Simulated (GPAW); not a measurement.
# Bands by layer and vacuum level of bilayer P

How far below the vacuum do the levels of bilayer P lie, and where along the normal do they sit?

Main program and level: GPAW 26.7.0; DFT, PBEsol, PAW datasets of GPAW, plane waves, scalar-relativistic.

## 1. Starting point

The cell holds 8 atoms: 8 P. Cell: a = 4.379 Å, b = 3.316 Å, c = 22.373 Å, α = 90.0°, β = 90.0°, γ = 90.0°. It derives from P. How the cell was made: sheets cut from a layered crystal; 2 sheets. Regions: L1, 2 atoms (2 P); L2, 2 atoms (2 P); L3, 2 atoms (2 P); rest, 2 atoms (2 P). Vacuum lies along c.

Structure file:

```xyz
8
Lattice="4.3793 0.0000 0.0000 0.0000 3.3164 0.0000 0.0000 0.0000 22.3728" Properties=species:S:1:pos:R:3
P     1.8363    1.6582   14.8728
P     0.3533    0.0000   14.8728
P     4.0260    0.0000   12.7420
P     2.5430    1.6582   12.7420
P     1.8363    0.0000    9.6308
P     0.3533    1.6582    9.6308
P     4.0260    1.6582    7.5000
P     2.5430    0.0000    7.5000
```

## 2. Relaxation

The cut or typed positions aren't at rest, and spectra shift with geometry, so the relaxation comes first.

The input, run.py:

```python
import json
import numpy as np
from ase import Atoms
from ase.parallel import paropen
from gpaw import GPAW, PW, FermiDirac, Mixer, MixerDif, setup_paths
from ase.constraints import FixAtoms
from ase.optimize import BFGS

setup_paths.insert(0, '.')
atoms = Atoms(['P', 'P', 'P', 'P', 'P', 'P', 'P', 'P'],
              cell=[[4.3793, 0.0, 0.0], [0.0, 3.3164, 0.0], [0.0, 0.0, 22.372768]],
              scaled_positions=[[0.41932, 0.5, 0.664771], [0.08068, 0.0, 0.664771], [0.91932, 0.0, 0.569532], [0.58068, 0.5, 0.569532], [0.41932, 0.0, 0.430468], [0.08068, 0.5, 0.430468], [0.91932, 0.5, 0.335229], [0.58068, 0.0, 0.335229]],
              pbc=(True, True, True))
params = dict(mode=PW(420),
              xc='PBEsol',
              kpts={'size': (6, 6, 1), 'gamma': True},
              occupations=FermiDirac(0.02),
              nbands=-8,
              maxiter=200,
              txt='gs.txt',
              mixer=Mixer(0.05, 8, 80))
atoms.calc = calc = GPAW(**params)
opt = BFGS(atoms, trajectory='relax.traj', logfile='relax.log')
done = opt.run(fmax=0.03, steps=45)
atoms.get_potential_energy()
ef = calc.get_fermi_level()
nk, ns = len(calc.get_ibz_k_points()), calc.get_number_of_spins()
out = dict(free=atoms.get_potential_energy(force_consistent=True), ef=ef, nel=calc.get_number_of_electrons(), cell=atoms.cell[:], frac=atoms.get_scaled_positions(wrap=False),
           eig=[[calc.get_eigenvalues(k, s) for k in range(nk)] for s in range(ns)], forces=atoms.get_forces(apply_constraint=False), done=bool(done))
out['v'] = calc.get_electrostatic_potential().mean(axis=(0, 1))
with paropen('out.json', 'w') as f:
    json.dump(out, f, default=lambda a: a.tolist())
```

Command:

```console
$ gpaw-setup -f PBEsol P > setup.log
$ OMP_NUM_THREADS=1 mpirun -n 4 gpaw python run.py > run.log
```

Numbers of over 12 decimals in the logs are rounded to 6 here.

Output:

```text
__  _  _
 | _ |_)|_||  |
 |__||  | ||/\| - 26.7.0

units:  Angstrom and eV
cores:  4
OpenMP: True

Versions:

Paths:

Git-hashes:

OMP_NUM_THREADS: 1

Environment variables:
  GPAW_CPUPY:          False
  GPAW_DEBUG:          False
  GPAW_MPI_BACKEND:    cgpaw
  GPAW_MPI_OPTIONS:    None
  GPAW_NO_C_EXTENSION: False
  GPAW_NO_GPU_MPI:     False
  GPAW_TRACE:          False
  GPAW_USE_GPUS:       False

Input parameters:
  mode=PW(ecut=420.0),
  kpts=MonkhorstPack(size=(6, 6, 1), gamma=True),
  maxiter=200,
  mixer=Pulay(name='pulay', nmaxold=8, beta=0.05, weight=80, sigma=0.015, g_ss=None),
  nbands=-8,
  occupations=Occupations(name='fermi-dirac', width=0.02, fixmagmom=False),
  xc=XC(name='PBEsol')

Diagonalizing LCAO Hamiltonian
Converting LCAO to pw mode
   .----------.
  /|          |
 * |          |
 | |          |
 | |          |
 | |          |
 | |          |
 | |          |
 | |          |
 | |          |
 | |   P      |
 |P|          |
 | |          |
 | |    P     |
 | |       P  |
 | |          |
 | P          |
 | |  P       |
 | |          |
 | |        P |
 | |   P      |
 | |          |
 | |          |
 | |          |
 | |          |
 | |          |
 | |          |
 | .----------.
 |/          /
 *----------*

Atoms  # Å, Bohr magnetons
|   | symbol |        x |        y |         z |    initial magnetic moments |
|---|--------|----------|----------|-----------|-----------------------------|
| 0 |      P | 1.836328 | 1.658200 | 14.872767 | ( 0.0000,  0.0000,  0.0000) |
| 1 |      P | 0.353322 | 0.000000 | 14.872767 | ( 0.0000,  0.0000,  0.0000) |
| 2 |      P | 4.025978 | 0.000000 | 12.742007 | ( 0.0000,  0.0000,  0.0000) |
| 3 |      P | 2.542972 | 1.658200 | 12.742007 | ( 0.0000,  0.0000,  0.0000) |
| 4 |      P | 1.836328 | 0.000000 |  9.630761 | ( 0.0000,  0.0000,  0.0000) |
| 5 |      P | 0.353322 | 1.658200 |  9.630761 | ( 0.0000,  0.0000,  0.0000) |
| 6 |      P | 4.025978 | 1.658200 |  7.500001 | ( 0.0000,  0.0000,  0.0000) |
| 7 |      P | 2.542972 | 0.000000 |  7.500001 | ( 0.0000,  0.0000,  0.0000) |

Unit cell  # Å
| periodic |        x |        y |         z |   lengths |    angles |
|----------|----------|----------|-----------|-----------|-----------|
|      yes | 4.379300 | 0.000000 |  0.000000 |  4.379300 | 90.000000 |
|      yes | 0.000000 | 3.316400 |  0.000000 |  3.316400 | 90.000000 |
|      yes | 0.000000 | 0.000000 | 22.372768 | 22.372768 | 90.000000 |

Number of symmetries: 2
Symmetry operations  # r_c * U_cc + t_c -> r_c
|   | kind |            matrix            |
|---|------|------------------------------|
| 0 |  E   |  1, 0, 0,  0, 1, 0,  0, 0, 1 |
| 1 |  σ   |  1, 0, 0,  0,-1, 0,  0, 0, 1 |

BZ-sampling:
  Number of BZ points: 36
  Number of IBZ points: 16

  Monkhorst-Pack size: [6, 6, 1]
  Monkhorst-Pack shift: [0.083333, 0.083333, 0.0]

K-points  # in reciprocal-cell coordinates
|     |                                coordinates |     weight |
|-----|--------------------------------------------|------------|
|   0 | (  0.00000000,   0.00000000,   0.00000000) | 0.02777778 |
|   1 | (  0.00000000,   0.16666667,   0.00000000) | 0.05555556 |
|   2 | (  0.00000000,   0.33333333,   0.00000000) | 0.05555556 |
|   3 | (  0.00000000,   0.50000000,   0.00000000) | 0.02777778 |
|   4 | (  0.16666667,   0.00000000,   0.00000000) | 0.05555556 |
|   5 | (  0.16666667,   0.16666667,   0.00000000) | 0.11111111 |
|   6 | (  0.16666667,   0.33333333,   0.00000000) | 0.11111111 |
|   7 | (  0.16666667,   0.50000000,   0.00000000) | 0.05555556 |
|   8 | (  0.33333333,   0.00000000,   0.00000000) | 0.05555556 |
|   9 | (  0.33333333,   0.16666667,   0.00000000) | 0.11111111 |
| ... |                                            |            |
|  15 | (  0.50000000,   0.50000000,   0.00000000) | 0.02777778 |

Plane wave coefficients: 6403
Cutoff: 420.0 eV

Spin-components: 1 (collinear spins)
Bands:           28
Projectors:      40
Spin-degeneracy: 2
Datatype:        complex128

  Storage: CPU
  Wave functions: 45_896_704 bytes (11_474_176 per core)
  Projectors: 36_061_696 bytes (9_015_424 per core)

Parallelization:
  kpt:    4
  domain: 1
  band:   1

Density:
  Valence electrons: 40.0
  Components: 1
  Grid points: [ 21  16 108]
  Charge: 0.0  # |e|

Potential:
  Grid points: [ 21  16 108]

species:
  P:
    name:    Phosphorus
    Z:       15.0
    valence: 5
    core:    10
    charge:  0.0  # [|e|]
    compensation charges:
      type: gauss
      rc: 0.30  # [Å]
      lmax: 2
    cutoffs:
      filter: 1.69  # [Å]
      core: 1.81  # [Å]
    projectors
    | kind |    occ | energy [eV] | rcut [Å] |
    |------|--------|-------------|----------|
    |   3s |  2.000 |     -13.916 |    0.953 |
    |   3p |  3.000 |      -5.479 |    0.953 |
    |    s |        |      13.296 |    0.953 |
    |    p |        |      21.732 |    0.953 |
    |    d |        |       0.000 |    0.953 |

    Using partial waves for P as LCAO basis

Reference energy: -74295.133943  # eV

eigensolver:
  PPCG
  Converge bands: occupied
  niter=2

density mixing:
  Pulay-Mixer
  Linear mixing parameters: 0.05
  Old densities: 8
  Fourier metric: weight=80, sigma=0.015

occupation numbers:
  Fermi-Dirac:
    width: 0.0200  # eV

poisson solver:
  ecut: 3360.0  # eV

xc functional:
  name: PBEsol with 2 nearest neighbor stencil

Initialization done in: 1.878 s

convergence criteria:
- Maximum [total energy] change in last 3 cyles: 0.0005 eV / valence electron
- Maximum integral of absolute [dens]ity change: 0.0001 electrons / valence electron
- Maximum integral of absolute [eigenst]ate change: 4e-08 eV^2 / valence electron
maximum number of iterations: 200

SCF iterations
|iter     |     time |      energy | eigst |  dens |
|---------|----------|-------------|-------|-------|
|iter:   1|       0s |  -45.751239 | +0.19 |       |
|iter:   2|       1s |  -45.830458 | -1.42 | -1.01 |
|iter:   3|       2s |  -45.580966 | -2.33 | -1.05 |
|iter:   4|       2s |  -45.559861 | -2.76 | -1.43 |
|iter:   5|       3s |  -45.555474 | -3.48 | -1.90 |
|iter:   6|       4s |  -45.557126c| -4.09 | -2.00 |
|iter:   7|       4s |  -45.552148c| -3.67 | -2.12 |
|iter:   8|       5s |  -45.552371c| -4.47 | -2.79 |
|iter:   9|       6s |  -45.552015c| -4.75 | -2.76 |
|iter:  10|       6s |  -45.551984c| -5.32 | -3.35 |
|iter:  11|       7s |  -45.551983c| -6.61 | -3.64 |
|iter:  12|       8s |  -45.551982c| -7.02 | -3.79 |
|iter:  13|       8s |  -45.551983c| -7.66c| -4.01c|

Converged in 13 steps
SCF loop duration: 8.545 s (0.657 s/step)
Energy contributions relative to reference atoms: (reference = -74295.133943)

Energy contributions:
  Kinetic:          45.353406
  Coulomb:         -43.792028
  Zero:             -0.166211
  External:          0.000000
  Xc:              -46.947110
  Entropy:          -0.000078
  Spinorbit:         0.000000
  ----------------------------
  Free energy:     -45.552022
  Extrapolated:    -45.551983

dipole moment: (0.000013, -35.963481, 0.000064)  # |e|*Ang

Fermi level: 0.732
Eigenvalues  # (at kpt = [0.000, 0.000, 0.000])
| band index |      eig [eV] | occ [0-2] |
|------------|---------------|-----------|
|          0 |       -15.073 |     2.000 |
|        ... |               |           |
|         12 |        -3.448 |     2.000 |
|         13 |        -3.355 |     2.000 |
|         14 |        -1.999 |     2.000 |
|         15 |        -1.731 |     2.000 |
|         16 |        -1.579 |     2.000 |
|         17 |        -1.477 |     2.000 |
|         18 |        -0.203 |     2.000 |
|         19 |         0.629 |     1.989 |
|         20 |         0.836 |     0.011 |
|         21 |         1.418 |     0.000 |
|         22 |         1.430 |     0.000 |
|         23 |         1.660 |     0.000 |
|         24 |         2.686 |     0.000 |
|         25 |         2.859 |     0.000 |
|         26 |         3.592 |     0.000 |
|         27 |         3.690 |     0.000 |

Gap: 0.207 eV
Transition (v -> c):
  (s=0, k=0, n=19, [0.00, 0.00, 0.00]) -> (s=0, k=0, n=20, [0.00, 0.00, 0.00])
No difference between direct/indirect transitions

Forces  # eV/Ang
|        x |       y |        z |
|----------|---------|----------|
| -0.00200 | 0.00000 | -0.00792 |  # P    0
|  0.00200 | 0.00000 | -0.00792 |  # P    1
|  0.07228 | 0.00000 | -0.03484 |  # P    2
| -0.07229 | 0.00000 | -0.03484 |  # P    3
|  0.07229 | 0.00000 |  0.03484 |  # P    4
| -0.07228 | 0.00000 |  0.03484 |  # P    5
| -0.00200 | 0.00000 |  0.00792 |  # P    6
|  0.00200 | 0.00000 |  0.00792 |  # P    7

Force computation time: 0.166  # s
   .----------.
  /|          |
 * |          |
 | |          |
 | |          |
 | |          |
 | |          |
 | |          |
 | |          |
 | |          |
 | |   P      |
 |P|          |
 | |          |
 | |    P     |
 | |       P  |
 | |          |
 | P          |
 | |  P       |
 | |          |
 | |        P |
 | |   P      |
 | |          |
 | |          |
 | |          |
 | |          |
 | |          |
 | |          |
 | .----------.
 |/          /
 *----------*

Atoms  # Å, Bohr magnetons
|   | symbol |        x |        y |         z |    initial magnetic moments |
|---|--------|----------|----------|-----------|-----------------------------|
| 0 |      P | 1.836299 | 1.658200 | 14.872654 | ( 0.0000,  0.0000,  0.0000) |
| 1 |      P | 0.353351 | 0.000000 | 14.872654 | ( 0.0000,  0.0000,  0.0000) |
| 2 |      P | 4.027011 | 0.000000 | 12.741510 | ( 0.0000,  0.0000,  0.0000) |
| 3 |      P | 2.541939 | 1.658200 | 12.741510 | ( 0.0000,  0.0000,  0.0000) |
| 4 |      P | 1.837361 | 0.000000 |  9.631258 | ( 0.0000,  0.0000,  0.0000) |
| 5 |      P | 0.352289 | 1.658200 |  9.631258 | ( 0.0000,  0.0000,  0.0000) |
| 6 |      P | 4.025949 | 1.658200 |  7.500114 | ( 0.0000,  0.0000,  0.0000) |
| 7 |      P | 2.543001 | 0.000000 |  7.500114 | ( 0.0000,  0.0000,  0.0000) |

Unit cell  # Å
| periodic |        x |        y |         z |   lengths |    angles |
|----------|----------|----------|-----------|-----------|-----------|
|      yes | 4.379300 | 0.000000 |  0.000000 |  4.379300 | 90.000000 |
|      yes | 0.000000 | 3.316400 |  0.000000 |  3.316400 | 90.000000 |
|      yes | 0.000000 | 0.000000 | 22.372768 | 22.372768 | 90.000000 |

Initialization done in: 0.215 s

convergence criteria:
- Maximum [total energy] change in last 3 cyles: 0.0005 eV / valence electron
- Maximum integral of absolute [dens]ity change: 0.0001 electrons / valence electron
- Maximum integral of absolute [eigenst]ate change: 4e-08 eV^2 / valence electron
maximum number of iterations: 200

SCF iterations
|iter     |     time |      energy | eigst |  dens |
|---------|----------|-------------|-------|-------|
|iter:   1|       9s |  -45.553079c| -4.36 |       |
|iter:   2|      10s |  -45.552609c| -5.14 | -2.86 |
|iter:   3|      11s |  -45.552360c| -4.87 | -3.10 |
|iter:   4|      11s |  -45.552350c| -5.83 | -3.59 |
|iter:   5|      12s |  -45.552329c| -6.08 | -3.74 |
|iter:   6|      13s |  -45.552325c| -6.82 | -3.96 |
|iter:   7|      13s |  -45.552324c| -7.58c| -4.20c|

Converged in 7 steps
SCF loop duration: 4.472 s (0.639 s/step)
Energy contributions relative to reference atoms: (reference = -74295.133943)

Energy contributions:
  Kinetic:          45.328000
  Coulomb:         -43.770829
  Zero:             -0.178854
  External:          0.000000
  Xc:              -46.930601
  Entropy:          -0.000080
  Spinorbit:         0.000000
  ----------------------------
  Free energy:     -45.552364
  Extrapolated:    -45.552324

dipole moment: (0.000721, -35.962776, 0.003685)  # |e|*Ang

Fermi level: 0.731
Eigenvalues  # (at kpt = [0.000, 0.000, 0.000])
| band index |      eig [eV] | occ [0-2] |
|------------|---------------|-----------|
|          0 |       -15.070 |     2.000 |
|        ... |               |           |
|         12 |        -3.442 |     2.000 |
|         13 |        -3.349 |     2.000 |
|         14 |        -1.999 |     2.000 |
|         15 |        -1.725 |     2.000 |
|         16 |        -1.572 |     2.000 |
|         17 |        -1.481 |     2.000 |
|         18 |        -0.204 |     2.000 |
|         19 |         0.629 |     1.988 |
|         20 |         0.835 |     0.011 |
|         21 |         1.422 |     0.000 |
|         22 |         1.436 |     0.000 |
|         23 |         1.664 |     0.000 |
|         24 |         2.690 |     0.000 |
|         25 |         2.864 |     0.000 |
|         26 |         3.591 |     0.000 |
|         27 |         3.690 |     0.000 |

Gap: 0.206 eV
Transition (v -> c):
  (s=0, k=0, n=19, [0.00, 0.00, 0.00]) -> (s=0, k=0, n=20, [0.00, 0.00, 0.00])
No difference between direct/indirect transitions

Forces  # eV/Ang
|        x |       y |        z |
|----------|---------|----------|
|  0.00587 | 0.00000 | -0.00166 |  # P    0
| -0.00587 | 0.00000 | -0.00166 |  # P    1
|  0.04709 | 0.00000 | -0.03654 |  # P    2
| -0.04709 | 0.00000 | -0.03654 |  # P    3
|  0.04709 | 0.00000 |  0.03654 |  # P    4
| -0.04709 | 0.00000 |  0.03654 |  # P    5
|  0.00587 | 0.00000 |  0.00166 |  # P    6
| -0.00587 | 0.00000 |  0.00166 |  # P    7

Force computation time: 0.169  # s
   .----------.
  /|          |
 * |          |
 | |          |
 | |          |
 | |          |
 | |          |
 | |          |
 | |          |
 | |          |
 | |   P      |
 |P|          |
 | |          |
 | |    P     |
 | |       P  |
 | |          |
 | P          |
 | |  P       |
 | |          |
 | |        P |
 | |   P      |
 | |          |
 | |          |
 | |          |
 | |          |
 | |          |
 | |          |
 | .----------.
 |/          /
 *----------*

Atoms  # Å, Bohr magnetons
|   | symbol |        x |         y |         z |    initial magnetic moments |
|---|--------|----------|-----------|-----------|-----------------------------|
| 0 |      P | 1.836585 |  1.658200 | 14.872520 | ( 0.0000,  0.0000,  0.0000) |
| 1 |      P | 0.353065 |  0.000000 | 14.872520 | ( 0.0000,  0.0000,  0.0000) |
| 2 |      P | 4.029859 |  0.000000 | 12.739433 | ( 0.0000,  0.0000,  0.0000) |
| 3 |      P | 2.539091 |  1.658200 | 12.739433 | ( 0.0000,  0.0000,  0.0000) |
| 4 |      P | 1.840209 | -0.000000 |  9.633335 | ( 0.0000,  0.0000,  0.0000) |
| 5 |      P | 0.349441 |  1.658200 |  9.633335 | ( 0.0000,  0.0000,  0.0000) |
| 6 |      P | 4.026235 |  1.658200 |  7.500248 | ( 0.0000,  0.0000,  0.0000) |
| 7 |      P | 2.542715 |  0.000000 |  7.500248 | ( 0.0000,  0.0000,  0.0000) |

Unit cell  # Å
| periodic |        x |        y |         z |   lengths |    angles |
|----------|----------|----------|-----------|-----------|-----------|
|      yes | 4.379300 | 0.000000 |  0.000000 |  4.379300 | 90.000000 |
|      yes | 0.000000 | 3.316400 |  0.000000 |  3.316400 | 90.000000 |
|      yes | 0.000000 | 0.000000 | 22.372768 | 22.372768 | 90.000000 |

Initialization done in: 0.216 s

convergence criteria:
- Maximum [total energy] change in last 3 cyles: 0.0005 eV / valence electron
- Maximum integral of absolute [dens]ity change: 0.0001 electrons / valence electron
- Maximum integral of absolute [eigenst]ate change: 4e-08 eV^2 / valence electron
maximum number of iterations: 200

SCF iterations
|iter     |     time |      energy | eigst |  dens |
|---------|----------|-------------|-------|-------|
|iter:   1|      14s |  -45.560269c| -3.38 |       |
|iter:   2|      15s |  -45.555746c| -4.17 | -2.37 |
|iter:   3|      16s |  -45.553305c| -3.89 | -2.61 |
|iter:   4|      16s |  -45.553160c| -4.69 | -3.06 |
|iter:   5|      17s |  -45.552916c| -5.00 | -3.19 |
|iter:   6|      18s |  -45.552850c| -5.72 | -3.42 |
|iter:   7|      18s |  -45.552849c| -6.96 | -3.69 |
|iter:   8|      19s |  -45.552847c| -6.57 | -3.73 |
|iter:   9|      20s |  -45.552846c| -7.35 | -4.01c|
|iter:  10|      20s |  -45.552845c| -7.37 | -4.24c|
|iter:  11|      21s |  -45.552845c| -8.07c| -4.78c|

Converged in 11 steps
SCF loop duration: 6.900 s (0.627 s/step)
Energy contributions relative to reference atoms: (reference = -74295.133943)

Energy contributions:
  Kinetic:          44.830297
  Coulomb:         -43.382583
  Zero:             -0.178144
  External:          0.000000
  Xc:              -46.822370
  Entropy:          -0.000090
  Spinorbit:         0.000000
  ----------------------------
  Free energy:     -45.552891
  Extrapolated:    -45.552845

dipole moment: (0.000064, -35.964246, 0.000327)  # |e|*Ang

Fermi level: 0.728
Eigenvalues  # (at kpt = [0.000, 0.000, 0.000])
| band index |      eig [eV] | occ [0-2] |
|------------|---------------|-----------|
|          0 |       -15.057 |     2.000 |
|        ... |               |           |
|         12 |        -3.424 |     2.000 |
|         13 |        -3.331 |     2.000 |
|         14 |        -2.000 |     2.000 |
|         15 |        -1.708 |     2.000 |
|         16 |        -1.550 |     2.000 |
|         17 |        -1.492 |     2.000 |
|         18 |        -0.209 |     2.000 |
|         19 |         0.628 |     1.987 |
|         20 |         0.829 |     0.013 |
|         21 |         1.432 |     0.000 |
|         22 |         1.451 |     0.000 |
|         23 |         1.679 |     0.000 |
|         24 |         2.701 |     0.000 |
|         25 |         2.879 |     0.000 |
|         26 |         3.590 |     0.000 |
|         27 |         3.691 |     0.000 |

Gap: 0.201 eV
Transition (v -> c):
  (s=0, k=0, n=19, [0.00, 0.00, 0.00]) -> (s=0, k=0, n=20, [0.00, 0.00, 0.00])
No difference between direct/indirect transitions

Forces  # eV/Ang
|        x |       y |        z |
|----------|---------|----------|
|  0.00737 | 0.00000 | -0.01427 |  # P    0
| -0.00737 | 0.00000 | -0.01427 |  # P    1
| -0.00657 | 0.00000 | -0.02429 |  # P    2
|  0.00656 | 0.00000 | -0.02429 |  # P    3
| -0.00656 | 0.00000 |  0.02429 |  # P    4
|  0.00657 | 0.00000 |  0.02429 |  # P    5
|  0.00737 | 0.00000 |  0.01427 |  # P    6
| -0.00737 | 0.00000 |  0.01427 |  # P    7

Force computation time: 0.173  # s
```

The job ended after 25 s (4 MPI ranks of Intel Xeon Platinum 8488C (Sapphire Rapids), shared host; 97 s of CPU time).

Hardly anything moved in the relaxation; the energy changed by under 0.2 meV an atom.

A gap read on the k-mesh alone can miss the band edges.

This step gave:

- free energy: -45.55 eV
- Fermi energy: 0.7280 eV
- gap on the k-mesh: 0.2006 eV
- ionisation potential, upper face: 4.537 eV
- upper vacuum level less the lowest empty level (Kohn–Sham affinity): 4.336 eV
- ionisation potential, lower face: 4.537 eV

(Part 1 of 3 ends here.)

[Logs are printed without paths, hosts, clocks, repeated set-up lines and the standing remarks that a program may print on its own settings, such as how far it seeks lower states.]

[Hosts, paths, dates, database ids (printed as entryN), source tags and the programs' standing remarks are cut or masked in the printed files.]

[Maps of the electrostatic potential energy from the unnamed code leave out the sawtooth potential of an applied field or a dipole correction, so their vacuum need not be flat; work functions include it.]
